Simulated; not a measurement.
The system is CdBr2 (model structure).

The cell holds 3 atoms: 1 Cd and 2 Br. Its edges and angles: a = 4.062 Å, b = 4.062 Å, c = 18.130 Å, α = 90.0°, β = 90.0°, γ = 60.0°. All I replaced by Br in a single layer of CdI2. Vacuum lies along c.

```xyz
3
Lattice="4.0621 0.0000 0.0000 2.0310 3.5179 0.0000 0.0000 0.0000 18.1300" Properties=species:S:1:pos:R:3
Cd    0.0000    0.0000    9.0650
Br    4.0621    2.3452    7.4985
Br    2.0310    1.1726   10.6315
```

Level of theory: DFT, PBE, plane-wave PAW, default files, with spin-orbit coupling, independent-particle optical response without local fields. Settings: response mesh 15×15×1, line width 0.1 eV, cutoff 420 eV, fixed occupations, spin orbit on, geometry relaxed. Values taken over the cell's volume include its vacuum. Excitons and phonon-assisted transitions are missing, and so are local fields; PBE gaps are as a rule too small, which pulls the onset down and the polarisability up.

Question: What does the calculation give for the Im polarisability per area against photon energy?

Light drives vertical transitions, so the absorption sets in only above the least direct gap, 3.09 eV, apart from the broadening. Distinct peaks of the Im polarisability per area, E ∥ x or y stand at 4.95, 5.25, 6.25 and 8.90 eV; the one at 6.25 eV is strongest. It passes 3 % of its top at 3.4 eV.

The Im polarisability per area, E ∥ x or y has structure finer than the step of the table below, so its rows give means over 0.5 eV, whole bins alone (the curve runs from 0 to 12 eV). Peaks (eV: height): 4.95: 3.83, 5.25: 3.81, 6.25: 6.73, 8.90: 2.57.

The Im polarisability per area, E ∥ x or y by photon energy; means over each step:

| photon energy (eV) | Im polarisability per area, E ∥ x or y (Å) |
| --- | --- |
| 2.5 | 0 |
| 3.0 | 0.00308 |
| 3.5 | 0.652 |
| 4.0 | 1.15 |
| 4.5 | 1.35 |
| 5.0 | 3.08 |
| 5.5 | 2.91 |
| 6.0 | 3.38 |
| 6.5 | 3.91 |
| 7.0 | 1.49 |
| 7.5 | 1.48 |
| 8.0 | 2.03 |
| 8.5 | 2.17 |
| 9.0 | 2.31 |
| 9.5 | 1.95 |
| 10.0 | 1.99 |
| 10.5 | 1.36 |
| 11.0 | 0.948 |
| 11.5 | 0.964 |

Run time: 2.2 min on 4 threads of AMD EPYC 7R13 (Zen 3), shared host (SCF and optical response, PBE, spin-orbit, CdBr2, 3 atoms, k-mesh 8×8×1, cutoff 420 eV, dense mesh 15×15×1).

[Logs are printed without paths, hosts, clocks, repeated set-up lines and the standing remarks that a program may print on its own settings, such as how far it seeks lower states.]

[Hosts, paths, dates, database ids (printed as entryN), source tags and the programs' standing remarks are cut or masked in the printed files.]
